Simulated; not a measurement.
# Charge state +1 of B_i (6-fold void) in BP (F-43m), part 2 of 2

One charge state (+1) of a self-interstitial in BP (F-43m), run in a cell of 54 host atoms with 1 B put in.

Plane-wave PAW DFT, r2SCAN; relaxation and single points of a defect supercell at fixed charge in a uniform background.

So far: Starting point; Relaxation, r2SCAN.

**3. Levels and charges at this geometry**

Level of this step: plane-wave PAW DFT, r2SCAN; single point of a charged defect supercell on the structure relaxed with r2SCAN.

This run also reports how far each state near the gap is spread, and the spin density at the nuclei.

File qp1_M2.point/input.yaml:

```yaml
crystal:
  checkpoint: "../qp1_M2.relax.run"
  host: checkpoint
total_charge: 1
basis:
  ecutwfc: 500
  xc_grid: 2
hamiltonian:
  xc: r2scan
kpoints:
  mp_grid: { grid: [2, 2, 2], shift: [0.5, 0.5, 0.5] }
magnetization:
  spin_polarized: true
  initial_magnetization: 2
  spin_locking: { lock_magnetization: hard }
scf:
  occupations: { method: fixed }
  max_iter: 100
output:
  forces: true
  eigenvalues: true
  charged_corrections:
    epsilon: 9.31
    static_epsilon: 9.42
    defect_position: [0.791667, 0.125, 0.291667]
  eigenstates: { localisation: true }
  populations: true
  efg: {}
  band_densities: [{ bands: [v1, v1] }, { bands: [c1, c1] }]
  write_density: true
  write_potential: true
  volumetric_format: npy
checkpoint:
  read: "../qp1_M2.relax.run"
  write: "../qp1_M2.point.run"
  compress: false
  write_wavefunctions: false
  write_every: 100000
```

Launch:

```
$ dft run input.yaml --threads 4 --pin off --max-ram 7536MiB --backend cpu --events-out ev --progress --plain --runs-dir out
```

Numbers of over 12 decimals in the logs are rounded to 6 here.

What it wrote:

```text
[...]
crystal.checkpoint: the structure is that of <dir>, a `relax` run, at its step 5: its result, under r2scan at a charge of 1 e; 55 atoms read, 0 with a starting moment; crystal.structure_sha256 for this input is
[...]
Crystal: 55 atoms, lattice volume = 630.197 Å³
Basis set: ecut = 500 eV, 16049 PW (Γ), exchange–correlation on 144×144×144 points (8 copies of the dense FFT grid, shifted against one another)
Bands: 165, of which v1, the nominal top of the filled ones, is band 109 counted from 1 (108 counted from 0)
Symmetry: 1 space group operations
[...]
k-points: 4 of 8 (time reversal used)
[...]
Stability of the state it starts from, as read at its close in the collinear treatment: not read, because the mixer in use, unlike msr1, does not test its closes by its own steps (another_mixer); its run was given moments
Starting moments: Σ|m| = 2 μB on 55 of 55 sites; this step starts from the density that it was given
[...]
SCF iter   1: F=—  HF=-24910.599851 eV  |F-HF|=—  |Δ(HF+E_count)|=         —  Δρ=5.21e-7 (↑5.21e-7 ↓5.10e-7)  dr2=5.29e-9  dr2_τ=3.27e-11  dr2_m=2.13e-11  M=2.000 μB ∫|m|=2.105 μB  β_m=1.20  ethr=7.69e-12  ⟨swp⟩=3.5  Hψ=3102  notcnv=0
[...]
SCF iter   2: F=-24910.599851 eV  HF=-24910.599851 eV  |F-HF|=1.85e-9  |Δ(HF+E_count)|=   1.42e-9  Δρ=3.94e-7 (↑3.94e-7 ↓3.91e-7)  dr2=3.03e-9  dr2_τ=1.78e-11  dr2_m=1.87e-12  M=2.000 μB ∫|m|=2.105 μB  ethr=2.43e-12  ⟨swp⟩=7.4  Hψ=5339  notcnv=0
SCF 1 converged in 2 iterations: F = -24910.599851 eV  dr2 = 3.03e-9
[...]
this state was not tested for a lower state beside it, because the mixer in use, unlike msr1, does not test its closes by its own steps (another_mixer; see scf.mixing.algorithm and scf.lower_state_search)
SCF converged after 2 iterations
Magnetization: 2.0000 μB (110.0000 up, 108.0000 down)
Absolute magnetization: 2.1079 μB (∫|ρ↑−ρ↓|, with the PAW one-centre terms)
[...]
Per-site moments (μB) at R_I (Å): [(0.011792, 0.800973), (0.00308463, 0.805806), (0.00924371, 0.763674), [... 52 left out ...]
Free energy (F): -24910.599851 eV
[...]
Internal energy: -24910.599851 eV  (E = F + TS)
E sigma→0 (E₀):  -24910.599851 eV
Fermi energy:    10.371597 (↑ 10.520240, ↓ 9.129085) eV
[...]
--- Forces (eV/Å), atoms counted from 1 ---
  atom   1  B      0.00209796     0.00378466    -0.00080939
  atom   2  P     -0.00175395     0.00001391     0.00125702
  atom   3  B      0.00337035    -0.00063794     0.00012925
  [... 16 atoms left out ...]
  atom  20  P     -0.00490187    -0.00471666    -0.00092683
  [... 13 atoms left out ...]
  atom  34  P     -0.00044998     0.00036709     0.00317846
  [... 3 atoms left out ...]
  atom  38  P     -0.00061872     0.00045092     0.00839504
  atom  39  B      0.00829111     0.00685011     0.00379547
  [... 1 atom left out ...]
  atom  41  B     -0.00076887    -0.00085568    -0.00372297
  atom  42  P      0.00077286     0.00023918    -0.00043321
  [... 2 atoms left out ...]
  atom  45  B     -0.00031952     0.00003415    -0.00096753
  [... 4 atoms left out ...]
  atom  50  P     -0.00212943    -0.00535504     0.00030170
  [... 4 atoms left out ...]
  atom  55  B     -0.00744597    -0.00598989    -0.00773861
  max |Σ_I F_I| component: 1.14e-3 eV/Å
--- PAW observables at the nuclei: V_zz in 10²¹ V/m², potentials from the cell's mean, atoms counted from 1 ---
  [... 4 lines on atoms farther from the defect left out ...]
  atom   3  B  V_zz =    -0.629055   η = 0.3158   by run symmetry: allowed
            electrostatic potential = -325.185100 V   contact ρ = 484.715396 e/Å³   contact ρ_s (e/Å³): all electrons +0.125913, valence +0.117118
  [... 32 lines on atoms farther from the defect left out ...]
  atom  20  P  V_zz =    -5.528516   η = 0.0629   by run symmetry: allowed
[...]
atom  34  P  V_zz =    +1.391871   η = 0.4662   by run symmetry: allowed
[...]
atom  38  P  V_zz =    -5.461913   η = 0.0410   by run symmetry: allowed
[...]
atom  39  B  V_zz =    -0.575436   η = 0.1590   by run symmetry: allowed
[...]
atom  41  B  V_zz =    -0.095147   η = 0.5159   by run symmetry: allowed
[...]
atom  42  P  V_zz =    -0.513536   η = 0.4767   by run symmetry: allowed
[...]
atom  45  B  V_zz =    -0.629794   η = 0.3189   by run symmetry: allowed
[...]
atom  50  P  V_zz =    -5.522831   η = 0.0632   by run symmetry: allowed
[...]
atom  55  B  V_zz =    -1.292949   η = 0.0496   by run symmetry: allowed
[...]
--- Charged-cell corrections in eV (Makov–Payne, q = +1.000 e, ε = 9.310 of the electrons, 9.420 with the ions) ---
[...]
E_corr1          = +0.260527  (monopole, q²α_M/2εL)
  F Makov-Payne    = n/a  (the rows are of the electrons' constant alone; dft place-levels tells what screens the charge)
[...]
--- Band table (eV; the first three rows and the last of 8) ---
[...]
[... further k-points left out ...]
--- Löwdin populations: 55 sites ---
  site symbol       q [e]    m [muB]
     0      B      3.6923     0.0214
     1      P      4.2188     0.0052
     2      B      3.5553     0.0167
  [... 16 atoms left out ...]
    19      P      4.0932     0.0531
  [... 13 atoms left out ...]
    33      P      4.2206     0.0355
  [... 3 atoms left out ...]
    37      P      4.0960     0.0546
    38      B      3.5621     0.0201
  [... 1 atom left out ...]
    40      B      3.6861     0.0196
    41      P      4.2267     0.0103
  [... 2 atoms left out ...]
    44      B      3.5552     0.0167
  [... 4 atoms left out ...]
    49      P      4.0933     0.0532
  [... 4 atoms left out ...]
    54      B      3.2782     0.9275
  spilling = 0.008998 (of n_electrons = 218.000000)
--- Band densities, each state counted as filled ---
  window                                       electrons  max residual (eV)  cut levels
  bands: [v1, v1]                    1.000000 + 1.000000             1.3e-5           0
  bands: [c1, c1]                    1.000000 + 1.000000             1.2e-5           0
```

It took 61 s on 4 threads of Arm Neoverse V1, shared host; peak memory 3 GiB.

States next to the filling edge at the first k-point, on the run's own zero (eigenstates.tsv). The participation number counts the atoms that a state is spread over, of 55; bands count from 0.

| spin | band | energy (eV) | occupation | participation | largest share on | share |
| --- | --- | --- | --- | --- | --- | --- |
| down | 102 | 7.833 | 1.00 | 46.2 | B13 | 0.03 |
| down | 103 | 8.150 | 1.00 | 53.6 | B41 | 0.02 |
| down | 104 | 8.151 | 1.00 | 51.8 | B35 | 0.03 |
| down | 105 | 8.350 | 1.00 | 52.9 | B31 | 0.02 |
| down | 106 | 9.085 | 1.00 | 53.2 | B35 | 0.03 |
| down | 107 | 9.129 | 1.00 | 53.0 | B35 | 0.02 |
| down | 108 | 10.223 | 0.00 | 12.0 | B55 | 0.26 |
| down | 109 | 10.614 | 0.00 | 21.0 | B55 | 0.14 |
| down | 110 | 10.995 | 0.00 | 38.4 | P20 | 0.06 |
| down | 111 | 11.001 | 0.00 | 43.6 | P38 | 0.07 |
| down | 112 | 11.382 | 0.00 | 51.6 | B33 | 0.03 |
| up | 104 | 8.121 | 1.00 | 51.4 | B35 | 0.03 |
| up | 105 | 8.315 | 1.00 | 52.8 | B31 | 0.03 |
| up | 106 | 8.671 | 1.00 | 10.2 | B55 | 0.29 |
| up | 107 | 9.101 | 1.00 | 52.7 | B35 | 0.02 |
| up | 108 | 9.130 | 1.00 | 49.7 | B55 | 0.05 |
| up | 109 | 9.896 | 1.00 | 16.5 | B55 | 0.17 |
| up | 110 | 10.862 | 0.00 | 32.5 | P20 | 0.07 |
| up | 111 | 10.923 | 0.00 | 40.6 | P38 | 0.08 |
| up | 112 | 11.315 | 0.00 | 51.7 | B33 | 0.03 |
| up | 113 | 11.433 | 0.00 | 48.7 | P50 | 0.03 |
| up | 114 | 11.550 | 0.00 | 49.8 | B11 | 0.03 |

Under r2SCAN at the first k-point of a 2×2×2 shifted mesh, the highest filled state is spin up, spread over 16 of 55 atoms, and the lowest empty one, 0.33 eV above it, is spin down, spread over 12 of 55 atoms.

Valence electrons by atom (Löwdin), nearest atoms first, with the excess over far atoms of the same element, which can also hold differences between inequivalent host sites (the log counts sites from 0):

| atom | distance from the centre (Å) | electrons | excess |
| --- | --- | --- | --- |
| B55 | 0.12 | 3.278 | -0.400 |
| B39 | 1.87 | 3.562 | -0.116 |
| B3 | 1.87 | 3.555 | -0.123 |
| B45 | 1.88 | 3.555 | -0.123 |
| P50 | 1.97 | 4.093 | -0.131 |
| P20 | 1.98 | 4.093 | -0.131 |
| P38 | 1.98 | 4.096 | -0.128 |
| P42 | 2.93 | 4.227 | 0.002 |

The largest moments in the atoms' spheres: B55 0.41, B9 0.04, B15 0.04, B27 0.04, P38 0.03, P50 0.03 μB.

Contact couplings A = (2/3) μ0 ge μB gN μN ρs / (2S h), for each element's most abundant magnetic isotope:

| atom | isotope | distance from the centre (Å) | contact spin density (e/Å³) | A (MHz) |
| --- | --- | --- | --- | --- |
| B55 | 11B | 0.12 | 4.23 | 449.7 |
| P38 | 31P | 1.98 | 1.47 | 197.9 |
| P50 | 31P | 1.97 | 1.38 | 185.1 |
| P20 | 31P | 1.98 | 1.38 | 184.8 |
| P32 | 31P | 3.73 | 0.793 | 106.5 |
| P14 | 31P | 3.73 | 0.773 | 103.8 |
| P26 | 31P | 3.73 | 0.771 | 103.5 |
| P22 | 31P | 2.98 | 0.488 | 65.5 |
| P52 | 31P | 2.97 | 0.488 | 65.4 |
| P34 | 31P | 2.97 | 0.485 | 65.1 |

Spin density in the ab plane at fractional z = 0.292, through the centre, with atoms of P and B within 0.45 Å of it.

Ten even steps from '_' (-0.01 e/Å³) to '@' (0.15 e/Å³), each cell a mean:
```
..______......______________......____......______....
::..____..::..________________..::..____..::--::..::::
::..____......__________________......____..::::....::
__________....____________________....________..______
__________________________________________________....
::..____________________________________________....::
--::..____________________________________________..--
::....____________________________________________....
______________________________________________________
______________________________________________________
____________________________........__________________
__________..________________....::....________________
________________________________....__________________
____________________..____________________________..__
__________________..::..______..______......______..::
::..______..______..--::..__..::..........::..____..--
--::..____________..----..__..::::..______..::::____::
......______________......____::::__________..::..____
____________________________..::..____..::..____..::..
..__________________________..--::____--****--____::::
::..________________________..::::____--##@@%%--__..::
....__________________________......__..==%%%%++..__..
....____________________________......__..--==--..____
..______....________________..______....______________
```
Columns run along a (9.6 Å), rows up along b (9.6 Å). Atoms in or near the plane, at fractional coordinates: P at (0.25, 0.25), B at (0.00, 0.00), P at (0.25, 0.58), B at (0.00, 0.34), P at (0.25, 0.92), B at (0.00, 0.66), P at (0.58, 0.26), B at (0.33, 0.00), P at (0.58, 0.59), B at (0.33, 0.34), P at (0.58, 0.92), B at (0.33, 0.67), P at (0.92, 0.26), B at (0.67, 0.00) and more.

Valence density in the ab plane at fractional z = 0.292, through the centre, with atoms of P and B within 0.45 Å of it. It is the smooth field of the valence electrons, not physical close to the nuclei.

Values in e/Å³, 13 rows by 16 columns, each cell a mean:
```
0.62 0.66 0.79 0.61 0.81 0.73 0.64 0.80 0.70 0.68 0.76 0.60 0.67 0.77 0.66 0.77
0.43 0.24 0.41 0.56 0.60 0.56 0.26 0.34 0.57 0.54 0.63 0.32 0.27 0.53 0.54 0.66
0.47 0.14 0.11 0.36 0.79 0.63 0.21 0.10 0.25 0.67 0.76 0.31 0.10 0.17 0.53 0.84
0.65 0.38 0.23 0.29 0.58 0.69 0.48 0.26 0.25 0.47 0.70 0.56 0.31 0.23 0.36 0.67
0.68 0.76 0.76 0.62 0.81 0.72 0.71 0.77 0.65 0.74 0.78 0.68 0.78 0.72 0.66 0.83
0.51 0.39 0.63 0.53 0.59 0.61 0.37 0.51 0.63 0.48 0.69 0.41 0.43 0.68 0.44 0.70
0.43 0.14 0.17 0.49 0.82 0.58 0.19 0.13 0.34 0.70 0.69 0.28 0.12 0.24 0.62 0.83
0.62 0.27 0.15 0.27 0.64 0.71 0.35 0.16 0.19 0.46 0.73 0.46 0.19 0.16 0.35 0.73
0.67 0.71 0.60 0.55 0.72 0.69 0.70 0.63 0.54 0.61 0.67 0.64 0.60 0.55 0.60 0.74
0.58 0.53 0.78 0.54 0.70 0.67 0.50 0.71 0.65 0.60 0.73 0.64 0.67 0.76 0.52 0.78
0.42 0.17 0.27 0.56 0.72 0.55 0.21 0.21 0.49 0.69 0.73 0.68 0.66 0.69 0.69 0.72
0.50 0.18 0.11 0.28 0.71 0.68 0.26 0.11 0.19 0.52 0.71 0.65 0.59 0.65 0.65 0.72
0.63 0.53 0.37 0.40 0.61 0.66 0.60 0.42 0.36 0.51 0.67 0.64 0.65 0.68 0.65 0.66
```
Columns run along a (9.6 Å), rows up along b (9.6 Å). Atoms in or near the plane, at fractional coordinates: P at (0.25, 0.25), B at (0.00, 0.00), P at (0.25, 0.58), B at (0.00, 0.34), P at (0.25, 0.92), B at (0.00, 0.66), P at (0.58, 0.26), B at (0.33, 0.00), P at (0.58, 0.59), B at (0.33, 0.34), P at (0.58, 0.92), B at (0.33, 0.67), P at (0.92, 0.26), B at (0.67, 0.00) and more.

Electrostatic potential energy in the ab plane at fractional z = 0.292, through the centre, with atoms of P and B within 0.45 Å of it. With pseudopotentials it is smooth inside the atoms' cores, unlike the true potential.

Ten even steps from '_' (-50 eV) to '@' (12 eV), each cell a mean:
```
++++##%%**--==####++==##%%**--==####++==##%%##++++####
%%%%%%%%++____::**%%%%%%%%++..__::##%%%%%%%%**..__--##
%%@@@@@@##--____==%%@@@@@@##--____==%%@@@@@@##--____==
##@@@@@@@@##==::==%%@@@@@@@@##==::++%%@@@@@@@@##--::==
%%@@@@@@@@@@%%####%%@@@@@@@@@@%%####%%@@@@@@@@@@%%####
%%@@@@@@@@@@@@%%##%%@@@@@@@@@@@@%%##%%@@@@@@@@@@@@%%##
==##@@@@@@@@@@##==--**@@@@@@@@@@%%====**@@@@@@@@@@%%++
..--##%%%%%%%%%%==..--##%%%%%%%%%%==..--##%%%%%%%%%%++
++==**%%**--==####++==##%%**--==####++==##%%**--==**##
%%%%%%%%++..__::**%%%%%%%%++..__::**%%%%%%%%++..__::**
%%@@@@@@##--____==%%@@@@@@##--____==%%@@@@@@##--____==
%%@@@@@@@@##==--==%%@@@@@@@@##==--++%%@@@@@@@@##==::==
%%@@@@@@@@@@%%####%%@@@@@@@@@@%%####%%@@@@@@@@@@%%####
%%@@@@@@@@@@@@%%##%%@@@@@@@@@@@@%%##%%@@@@@@@@@@@@%%##
--**@@@@@@@@@@##====##@@@@@@@@@@%%++==##@@@@@@@@@@%%++
::--##%%%%%%%%%%==::==%%%%%%##%%%%++::--##%%%%##%%%%++
++++##%%**--==####++++##%%++--==####++==##%%**----**##
%%%%%%%%++____::**%%%%%%%%==____--##%%%%%%%%**::__..**
%%@@@@@@##--____==%%@@@@@@##::__..++%%%%##%%##==____--
%%@@@@@@@@##==::==%%@@@@@@@@##====**%%**----**##++==++
%%@@@@@@@@@@%%####%%@@@@@@@@@@%%%%%%%%##::__::**%%%%%%
%%@@@@@@@@@@@@%%##%%@@@@@@@@@@@@%%##%%%%++....++%%%%##
==##@@@@@@@@@@##==--**@@@@@@@@@@%%====**%%##**##%%##==
..--##%%%%%%%%%%==..--##%%%%%%%%%%++::--##%%%%%%%%%%==
```
Columns run along a (9.6 Å; values clipped at the 3rd and 97th percentile), rows up along b (9.6 Å). Atoms in or near the plane, at fractional coordinates: P at (0.25, 0.25), B at (0.00, 0.00), P at (0.25, 0.58), B at (0.00, 0.34), P at (0.25, 0.92), B at (0.00, 0.66), P at (0.58, 0.26), B at (0.33, 0.00), P at (0.58, 0.59), B at (0.33, 0.34), P at (0.58, 0.92), B at (0.33, 0.67), P at (0.92, 0.26), B at (0.67, 0.00) and more.

From the caveats of place-levels on the r2SCAN run of this state at a 2×2×2 shifted mesh, each cut to its opening words:

- charge +1 (2 μB): it parts from the run at its places by a charge that spreads by about 1.5 Å along one vector (1.4 Å or more is wide), by the spins about the atoms, where the [...]
- charge +1 (2 μB): its alignment with the host at atomic sites is doubtful: the mean over the far sites moves by -0.0767 eV from their farther parts to their nearer, more than [...]
- charge +1 (2 μB): its moments are held at its close (magnetization.spin_locking), by a field of 0.019 eV a Bohr magneton, and its energy and levels are of the state that this [...]
- charge +1 (2 μB): flagged: stability check not made

**4. What came out**

| Quantity | Value |
| --- | --- |
| charge | +1 |
| total moment | 2.00 μB, locked in the input |
| energy over the lowest state of this charge, uncorrected | 0.41 eV |
| energy gained in the first finished relaxation of this state as set up | 2.24 eV, from the start as set up |
| largest displacement from the places given at the start | 0.12 Å |
| neighbours of B55 | B 1.85, B 1.85, B 1.86, P 2.00, P 2.01, P 2.01 Å |
| correction by place-levels, image charge and alignment (r2SCAN) | 0.40 eV |
| highest filled state at the first k-point | spin up, spread over 16 of 55 atoms |
| lowest empty state at the first k-point | 0.33 eV above it, spin down, spread over 12 of 55 atoms |
| largest contact hyperfine coupling | 450 MHz (11B, B55) |

At charge +1 the cell relaxes by 2.24 eV from its start (a figure that depends in part on that start) in its first finished relaxation; after the last one (r2SCAN) atoms stand up to 0.12 Å from the places given at the start; at the first k-point the highest filled state is spread over 16 of 55 atoms and the lowest empty one lies 0.33 eV above it. place-levels (r2SCAN) holds charge +1 at 0 μB (lowest) and 2 μB (0.42 eV over the lowest), and puts (+2/+1) at -0.28 eV (no change of the lowest state) and (+1/0) at 1.01 eV above the valence top, with a gap of 1.41 eV. Another run of this charge, with another spin or start, lies 0.41 eV lower under r2SCAN at a 2×2×2 shifted mesh, so this is not the ground state. The energy fell by 2.237 eV from the randomly displaced start; against the sites as typed, B55 ends farthest off, by 0.12 Å, once the mean shift is taken out. Keep in mind: r2SCAN makes the gap too small and tends to spread out bound carriers.

[Logs are printed without paths, hosts, clocks, repeated set-up lines and the standing remarks that a program may print on its own settings, such as how far it seeks lower states.]

[Hosts, paths, dates, database ids (printed as entryN), source tags and the programs' standing remarks are cut or masked in the printed files.]

[A defect's name tells the site on which it was built; relaxed atoms can leave that site.]

[For some hosts the program warned that the k-mesh of the response run may be too coarse for force constants and the static dielectric constant; such warnings are not shown here.]
